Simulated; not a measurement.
## The gap of GaCuSe2 (I-42d): a ladder of methods and an error budget

The study climbs from cheap functionals to G0W0 on GaCuSe2 (I-42d) and then asks what each convergence step is worth.

Program: an electronic-structure code. Level of theory: density functionals, hybrids, G0W0, plane waves, PAW. Results are calculated unless marked as measured.

**The experiments to reproduce.**

- Gap 1.72 eV: thermal gap from intrinsic conductivity perpendicular to c, 380-530 K; temperature-dependent electrical conductivity; bulk crystal (n-type Bridgman-grown single crystal) (“Growth and anisotropy of transport properties of CuGaSe2 single crystals”, 2018, pmc:6251020).

- Gap 1.7 eV: thermal gap from Hall coefficient in intrinsic region, perpendicular to c; temperature-dependent Hall effect; bulk crystal (n-type Bridgman-grown single crystal) (“Growth and anisotropy of transport properties of CuGaSe2 single crystals”, 2018, pmc:6251020).

Most raw output is cut from this account.

In doubt: one-shot GW on d or f shells is unsure (steps 7, 8, 9), so the values of those runs are not to be relied on.

### 1. Set-up

Symmetry: I-42d, No. 122, tetragonal system. The conventional cell has a = 5.619 Å, b = 5.619 Å, c = 11.026 Å, α = 90.00°, β = 90.00°, γ = 90.00°. Nearest to Ga lie 4 Se at 2.42 Å. Nearest to Cu lie 4 Se at 2.42 Å. Se has 2 Ga at 2.42 Å and 2 Cu at 2.42 Å nearest. Farther neighbours and most contacts between anions are not listed.

Coordinates:

```cif
data_structure
_symmetry_space_group_name_H-M 'P 1'
_symmetry_Int_Tables_number 1
_cell_length_a 6.7956
_cell_length_b 6.7956
_cell_length_c 6.7956
_cell_angle_alpha 131.158
_cell_angle_beta 131.158
_cell_angle_gamma 71.562
_cell_volume 174.07
loop_
_atom_site_label
_atom_site_type_symbol
_atom_site_fract_x
_atom_site_fract_y
_atom_site_fract_z
_atom_site_occupancy
Ga1 Ga 0.50000 0.50000 0.00000 1
Ga2 Ga 0.25000 0.75000 0.50000 1
Cu3 Cu 0.00000 0.00000 0.00000 1
Cu4 Cu 0.75000 0.25000 0.50000 1
Se5 Se 0.37500 0.37562 0.50062 1
Se6 Se 0.62438 0.12500 0.99938 1
Se7 Se 0.87500 0.87438 0.49938 1
Se8 Se 0.12562 0.62500 0.00062 1
```

The cell and positions come from the Crystallography Open Database and are kept as given unless a step says otherwise.

### 2. PBE bands

The cheap functional maps the bands first; the places of the edges decide which points the dearer methods must see.

This step: DFT, PBE, plane waves, PAW; PAW set soft_1.

Input file input.yaml:

```yaml
crystal:
  lattice:
    - [-2.80955, 2.80955, 5.513]
    - [2.80955, -2.80955, 5.513]
    - [2.80955, 2.80955, -5.513]
  atoms:
    - { symbol: Ga, position: [0.5, 0.5, 0.0] }
    - { symbol: Ga, position: [0.25, 0.75, 0.5] }
    - { symbol: Cu, position: [0.0, 0.0, 0.0] }
    - { symbol: Cu, position: [0.75, 0.25, 0.5] }
    - { symbol: Se, position: [0.375, 0.37562, 0.50062] }
    - { symbol: Se, position: [0.62438, 0.125, 0.99938] }
    - { symbol: Se, position: [0.875, 0.87438, 0.49938] }
    - { symbol: Se, position: [0.12562, 0.625, 0.00062] }
kpoints:
  mp_grid: { grid: [6, 6, 6] }
  band_path:
    path:
      - [[0.0, 0.0, 0.0], [0.0, 0.0, 0.5], [0.25, 0.25, 0.25], [0.0, 0.5, 0.0], [0.0, 0.0, 0.0], [0.5, 0.5, -0.5], [0.31492883, 0.68507117, -0.31492883]]
      - [[-0.31492883, 0.31492883, 0.31492883], [0.0, 0.0, 0.0]]
      - [[0.0, 0.0, 0.5], [-0.12985765, 0.12985765, 0.5]]
      - [[0.5, 0.5, -0.12985765], [0.5, 0.5, -0.5]]
    npoints: 10
hamiltonian:
  xc: pbe
  pseudopotentials: { kind: paw, paw: { folder: soft_1 } }
scf:
  occupations: { method: fermi_dirac, width: 0.02 }
  n_extra_bands: 6
output:
  eigenvalues: true
  forces: true
  stress: true
  write_density: true
  write_potential: true
  elf: true
  volumetric_format: npy
```

Started as:

```console
$ dft run input.yaml --threads 3 --pin off --max-ram 92160MiB --backend cuda --events-out ev --progress --plain --runs-dir out --devices 1 --max-vram 13GiB
```

Run time: 16 s. Hardware: 1 × NVIDIA H100 80GB HBM3 (shared by 6 runs) with 3 threads of AMD EPYC 7R13 (Zen 3), shared host; peak memory 1.1 GiB; 30 s of CPU time.

This step gave:

- pressure: 2.849 GPa
- filled bands: 64
- gap: 0.2338 eV
- valence top at: Γ
- conduction bottom at: Γ
- least direct gap: 0.2338 eV

The gap is direct, at Γ.

The electronic bands at the labelled points (eV, zero at the top of the highest nominally filled band):

```
     point  band 61  band 62  band 63  band 64  band 65  band 66  band 67  band 68
         Γ    -1.53    -0.13    -0.13     0.00     0.23     1.91     2.27     3.99
   halfway    -1.29    -1.24    -0.63    -0.28     1.70     2.23     3.21     3.59
         X    -0.82    -0.82    -0.50    -0.50     1.19     1.19     3.32     3.32
   halfway    -0.83    -0.83    -0.60    -0.60     1.40     1.40     3.21     3.21
         P    -0.85    -0.85    -0.68    -0.68     1.63     1.63     3.05     3.05
   halfway    -1.12    -1.07    -0.76    -0.74     1.74     2.17     3.17     3.81
         N    -1.34    -1.22    -1.10    -0.55     2.20     2.59     3.23     4.14
   halfway    -1.43    -1.06    -0.61    -0.24     1.60     2.56     2.84     3.34
         Γ    -1.53    -0.13    -0.13     0.00     0.23     1.91     2.27     3.99
   halfway    -1.46    -0.89    -0.52    -0.52     1.64     2.01     2.44     2.84
         M    -1.23    -1.23    -0.91    -0.91     1.88     1.88     1.96     1.96
   halfway    -1.28    -1.08    -0.94    -0.78     1.85     2.13     2.20     2.46
         S    -1.41    -1.19    -0.74    -0.56     1.98     2.41     2.52     3.46
jump to S0    -1.41    -1.19    -0.74    -0.56     1.98     2.41     2.52     3.46
   halfway    -1.42    -1.09    -0.69    -0.42     1.89     2.78     3.09     3.27
         Γ    -1.53    -0.13    -0.13     0.00     0.23     1.91     2.27     3.99
 jump to X    -0.82    -0.82    -0.50    -0.50     1.19     1.19     3.32     3.32
   halfway    -0.83    -0.83    -0.56    -0.56     1.27     1.27     3.49     3.49
         R    -0.85    -0.85    -0.69    -0.69     1.47     1.47     3.84     3.84
 jump to G    -0.85    -0.85    -0.69    -0.69     1.47     1.47     3.84     3.84
   halfway    -1.00    -1.00    -0.93    -0.93     2.01     2.01     2.59     2.59
         M    -1.23    -1.23    -0.91    -0.91     1.88     1.88     1.96     1.96
```

Valence density in the ac plane of the conventional cell at fractional y = 0.000, with atoms of Ga and Cu within 0.2 Å of it. It is the smooth field of the valence electrons, not physical close to the nuclei.

Ten steps, logarithmic in the rise over the least value, from '_' (0 e/Å³) to '@' (48 e/Å³), each cell a mean:
```
%%++::____________________..--##
--::________________________..::
________________________________
________________________________
____________::==++--..__________
__________..==%%@@**::__________
__________..--##%%++::__________
____________..::--::____________
________________________________
________________________________
==::..______________________..--
@@++..____________________..--##
##==..____________________..::**
::..________________________..::
________________________________
________________________________
____________..--==::..__________
__________..--##%%++..__________
__________..::**##==..__________
____________..::::..____________
________________________________
..______________________________
++--..______________________::==
@@**::____________________..==%%
```
Columns run along a (5.6 Å), rows up along c (11.0 Å), edges of the conventional cell, whose origin can differ from the input's. Atoms in or near the plane, at fractional coordinates: Ga at (0.00, 0.50), Ga at (0.50, 0.25), Cu at (0.00, 0.00), Cu at (0.50, 0.75).

ELF in the ac plane of the conventional cell at fractional y = 0.000, with atoms of Ga and Cu within 0.2 Å of it. It is the smooth field of the valence electrons, not physical close to the nuclei.

Ten even steps from '0' (0.01) to '9' (0.60), each cell a mean:
```
6322210000022224
2224431001244322
2246753212467532
1246643222356531
0023322232233210
0001222693222100
0012322563223200
0135532222345420
2367863223578742
3467753112467754
2345421000135432
1133200000013320
0134310000124430
3457642001357643
3478874223678754
1357875434687642
0124654223465310
0002342011343100
0002343011342100
0124554334565310
2257875334677632
2246764213577532
3223431001244222
9322210000022227
```
Columns run along a (5.6 Å), rows up along c (11.0 Å), edges of the conventional cell, whose origin can differ from the input's. Atoms in or near the plane, at fractional coordinates: Ga at (0.00, 0.50), Ga at (0.50, 0.25), Cu at (0.00, 0.00), Cu at (0.50, 0.75).

### 3. PBE+SOC

Spin-orbit coupling can split or shift the edges; a non-collinear run measures by how much.

This step: DFT, PBE with spin-orbit coupling, plane waves, PAW; PAW set soft_1.

Input file input.yaml:

```yaml
crystal:
  lattice:
    - [-2.80955, 2.80955, 5.513]
    - [2.80955, -2.80955, 5.513]
    - [2.80955, 2.80955, -5.513]
  atoms:
    - { symbol: Ga, position: [0.5, 0.5, 0.0] }
    - { symbol: Ga, position: [0.25, 0.75, 0.5] }
    - { symbol: Cu, position: [0.0, 0.0, 0.0] }
    - { symbol: Cu, position: [0.75, 0.25, 0.5] }
    - { symbol: Se, position: [0.375, 0.37562, 0.50062] }
    - { symbol: Se, position: [0.62438, 0.125, 0.99938] }
    - { symbol: Se, position: [0.875, 0.87438, 0.49938] }
    - { symbol: Se, position: [0.12562, 0.625, 0.00062] }
kpoints:
  mp_grid: { grid: [6, 6, 6] }
  band_path:
    path:
      - [0.0, 0.0, 0.0]
      - [0.0, 0.0, 0.5]
      - [0.25, 0.25, 0.25]
      - [0.0, 0.5, 0.0]
      - [0.5, 0.5, -0.5]
      - [0.31492883, 0.68507117, -0.31492883]
      - [-0.31492883, 0.31492883, 0.31492883]
      - [-0.12985765, 0.12985765, 0.5]
    npoints: 1
hamiltonian:
  xc: pbe
  pseudopotentials: { kind: paw_fr, paw: { folder: soft_1 } }
scf:
  occupations: { method: fermi_dirac, width: 0.02 }
  n_extra_bands: 12
magnetization:
  noncollinear: true
  spin_orbit: true
output:
  eigenvalues: true
  forces: true
  stress: true
```

It took 19 s on 1 × NVIDIA H100 80GB HBM3 (shared by 6 runs) with 3 threads; peak memory 1.2 GiB.

Numbers from this step:

* pressure: 2.859 GPa
* gap: 0.2018 eV
* valence top at: Γ
* conduction bottom at: Γ
* least direct gap: 0.2018 eV

The gap stands −0.03 eV against PBE.

### 4. r2SCAN

The meta-GGA depends on the orbitals through the kinetic-energy density, which usually opens the gap somewhat.

This step: DFT, r2SCAN, plane waves, PAW; PAW set soft_1.

Edit input.yaml of step 3 so:

```diff
@@ -28,10 +28,7 @@
 hamiltonian:
-  xc: pbe
-  pseudopotentials: { kind: paw_fr, paw: { folder: soft_1 } }
+  xc: r2scan
+  pseudopotentials: { kind: paw, paw: { folder: soft_1 } }
 scf:
-  occupations: { method: fermi_dirac, width: 0.02 }
-  n_extra_bands: 12
-magnetization:
-  noncollinear: true
-  spin_orbit: true
+  occupations: { method: fixed }
+  n_extra_bands: 6
 output:
```

Run time: 19 s. Hardware: 1 × NVIDIA H100 80GB HBM3 (shared by 6 runs) with 3 threads; peak memory 1.3 GiB; 27 s of CPU time.

Numbers from this step:

| Property | Result |
| --- | --- |
| pressure | 0.3141 GPa |
| gap | 0.6336 eV |
| valence top at | Γ |
| conduction bottom at | Γ |
| least direct gap | 0.6336 eV |

The gap stands +0.40 eV against PBE.

### 5. HSE06

HSE06 mixes in a quarter of exact exchange at short range. Exchange couples all pairs of k points, which makes a full band path dear, so levels are read on the mesh and at chosen points.

This step: DFT, HSE06, plane waves, PAW; PAW set soft_1.

Edit input.yaml of step 4 so:

```diff
@@ -15,3 +15,3 @@
 kpoints:
-  mp_grid: { grid: [6, 6, 6] }
+  mp_grid: { grid: [4, 4, 4] }
   band_path:
@@ -28,3 +28,3 @@
 hamiltonian:
-  xc: r2scan
+  xc: hse06
   pseudopotentials: { kind: paw, paw: { folder: soft_1 } }
@@ -35,3 +35 @@
   eigenvalues: true
-  forces: true
-  stress: true
```

Run time: 69 s. Hardware: 1 × NVIDIA H100 80GB HBM3 (shared by 6 runs) with 3 threads; peak memory 1.8 GiB; 2.3 min of CPU time.

This step gave:

```yaml
gap: 1.430 eV
valence_top_at: Γ
conduction_bottom_at: Γ
least_direct_gap: 1.430 eV
```

The gap stands +1.20 eV against PBE.

### 6. Dielectric tensor

The response to a uniform field gives ε∞, a yardstick for the screening that GW builds on its mesh.

This step: dielectric response by perturbation theory, PBE, plane waves, PAW; PAW set soft_1.

Input file input.yaml:

```yaml
crystal:
  lattice:
    - [-2.80955, 2.80955, 5.513]
    - [2.80955, -2.80955, 5.513]
    - [2.80955, 2.80955, -5.513]
  atoms:
    - { symbol: Ga, position: [0.5, 0.5, 0.0] }
    - { symbol: Ga, position: [0.25, 0.75, 0.5] }
    - { symbol: Cu, position: [0.0, 0.0, 0.0] }
    - { symbol: Cu, position: [0.75, 0.25, 0.5] }
    - { symbol: Se, position: [0.375, 0.37562, 0.50062] }
    - { symbol: Se, position: [0.62438, 0.125, 0.99938] }
    - { symbol: Se, position: [0.875, 0.87438, 0.49938] }
    - { symbol: Se, position: [0.12562, 0.625, 0.00062] }
kpoints:
  mp_grid: { grid: [6, 6, 6] }
hamiltonian:
  xc: pbe
  pseudopotentials: { kind: paw, paw: { folder: soft_1 } }
scf:
  occupations: { method: fixed }
dielectric: {}
```

Run time: 4.8 min. Hardware: 1 × NVIDIA H100 80GB HBM3 (shared by 6 runs) with 3 threads; peak memory 15 GiB.

Numbers from this step:

```
stated error of ε∞ : 7.3
```

One over ε∞ averages 0.09, well under the quarter of exact exchange in PBE0, which by this rule of thumb may open the gap too far, though a start with so narrow a gap overstates ε∞.

High-frequency dielectric tensor:

```
11.25  0.00  0.00
 0.00 11.25  0.00
 0.00  0.00 11.03
```

### 7. G0W0, 4×4×4 mesh, 170 empty bands, screening to 57 eV, PAW set soft_1 files

Now the one-shot GW correction: screening in the RPA, then the self-energy of the levels asked for. This step takes PAW set soft_1 files.

This step: G0W0 on PBE, plane waves, PAW; PAW set soft_1.

Edit input.yaml of step 6 so:

```diff
@@ -15,3 +15,3 @@
 kpoints:
-  mp_grid: { grid: [6, 6, 6] }
+  mp_grid: { grid: [4, 4, 4] }
 hamiltonian:
@@ -21,2 +21,7 @@
   occupations: { method: fixed }
-dielectric: {}
+gw:
+  n_empty_bands: 170
+  ecut_chi: 57
+  qp_bands: [v2, c2]
+  qp_kpoints: band_edges
+  screening: { model: contour_deformation }
```

Elapsed: 60 s, on 1 × NVIDIA H100 80GB HBM3 (shared by 6 runs) with 3 threads; peak memory 1.4 GiB.

Numbers from this step:

```
bands summed                                 : 234
RPA ε∞ on this mesh (eigenvalues)            : 45.83, 45.83, 136.6
plane waves in the screening matrix          : 179
G0W0 gap on the mesh                         : 1.037 eV
k of the valence top                         : 0, 0, 0
k of the conduction bottom                   : 0, 0, 0
starting gap on the mesh                     : 0.2316 eV
least direct G0W0 gap on the computed points : 1.037 eV
```

The gap on the mesh goes from 0.23 eV to 1.04 eV, a correction of +0.81 eV. Between the two edge states, bare exchange in place of the xc potential would open the gap by 8.64 eV, and correlation takes back 7.83 eV.

### 8. G0W0, 4×4×4 mesh, 481 empty bands, screening to 114 eV, PAW set soft_1 files

Bands and screening cutoff are moved together, since each hides the error of the other.

Edit input.yaml of step 7 so:

```diff
@@ -22,4 +22,4 @@
 gw:
-  n_empty_bands: 170
-  ecut_chi: 57
+  n_empty_bands: 481
+  ecut_chi: 114
   qp_bands: [v2, c2]
```

Elapsed: 1.9 min, on 1 × NVIDIA H100 80GB HBM3 (shared by 6 runs) with 3 threads; peak memory 2.3 GiB.

Numbers from this step:

- bands summed: 545
- RPA ε∞ on this mesh (eigenvalues): 45.69, 45.69, 136.1
- plane waves in the screening matrix: 461
- G0W0 gap on the mesh: 0.7556 eV
- k of the valence top: 0, 0, 0
- k of the conduction bottom: 0, 0, 0
- starting gap on the mesh: 0.2316 eV
- least direct G0W0 gap on the computed points: 0.7556 eV

Against the run with 4×4×4 mesh, 170 empty bands, screening to 57 eV, PAW set soft_1 files, the gap moves by −0.28 eV.

### 9. G0W0, 4×4×4 mesh, 1035 empty bands, screening to 190 eV, PAW set soft_1 files

Edit input.yaml of step 8 so:

```diff
@@ -22,4 +22,4 @@
 gw:
-  n_empty_bands: 481
-  ecut_chi: 114
+  n_empty_bands: 1035
+  ecut_chi: 190.0
   qp_bands: [v2, c2]
```

The job ended after 7.5 min (1 × NVIDIA H100 80GB HBM3 (shared by 6 runs) with 3 threads; peak memory 5 GiB; 15 min of CPU time).

This step gave:

| Quantity | Value |
| --- | --- |
| bands summed | 1099 |
| RPA ε∞ on this mesh (eigenvalues) | 45.69, 45.69, 136.1 |
| plane waves in the screening matrix | 1033 |
| q-points in the mesh | 64 |
| G0W0 gap on the mesh | 0.6538 eV |
| k of the valence top | 0, 0, 0 |
| k of the conduction bottom | 0, 0, 0 |
| starting gap on the mesh | 0.2316 eV |
| Z at the valence top | 0.6650 |
| Z at the conduction bottom | 0.7269 |
| least direct G0W0 gap on the computed points | 0.6538 eV |

Against the run with 4×4×4 mesh, 481 empty bands, screening to 114 eV, PAW set soft_1 files, the gap moves by −0.10 eV.

Limits: finite bands, cutoff and mesh; mesh may overstate the screening; d shell near the gap, gap tends to lie low; no spin-orbit coupling; coarse k mesh. v1 is the top filled band, c1 the lowest empty one. The levels before and after the correction (eV, zero at the valence-band top of each column):

```
           conduction bottom  valence top
Kohn-Sham               0.23         0.00
     G0W0               0.65         0.00
```

```
           level  occupation  energy (eV)
Kohn-Sham   Γ v2           2       -0.128
Kohn-Sham   Γ v1           2        0.000
Kohn-Sham   Γ c1           0        0.232
Kohn-Sham   Γ c2           0        1.905
     G0W0   Γ v2           2       -0.133
     G0W0   Γ v1           2        0.000
     G0W0   Γ c1           0        0.654
     G0W0   Γ c2           0        2.181
```

How the two edges are built up, in eV (the quasiparticle level is the starting level plus Σx plus Σc less Vxc):

```
       run               edge  start      Σx     Σc     Vxc     Z    QP
 234 bands        valence top   8.54  -31.69   4.62  -26.75  0.67  8.22
 234 bands  conduction bottom   8.77  -11.19  -3.22  -14.89  0.73  9.25
 545 bands        valence top   8.54  -31.69   4.63  -26.75  0.67  8.23
 545 bands  conduction bottom   8.77  -11.19  -3.48  -14.89  0.73  8.99
1099 bands        valence top   8.54  -31.69   4.57  -26.75  0.67  8.17
1099 bands  conduction bottom   8.77  -11.19  -3.64  -14.89  0.73  8.83
```

(Continued in part 2 of 2.)

[Paths, hosts, dates, memory and timing lines, banners, echoed tables and standing remarks are left out of the program output.]

[Logs are printed without paths, hosts, clocks, repeated set-up lines and the standing remarks that a program may print on its own settings, such as how far it seeks lower states.]

[Runs of the session that timed out or met a known fault of the program may be left out.]

[Cells called generated may have been cut or substituted from an entry of the Crystallography Open Database or the Materials Project.]

[Hosts, paths, dates, database ids (printed as entryN), source tags and the programs' standing remarks are cut or masked in the printed files.]
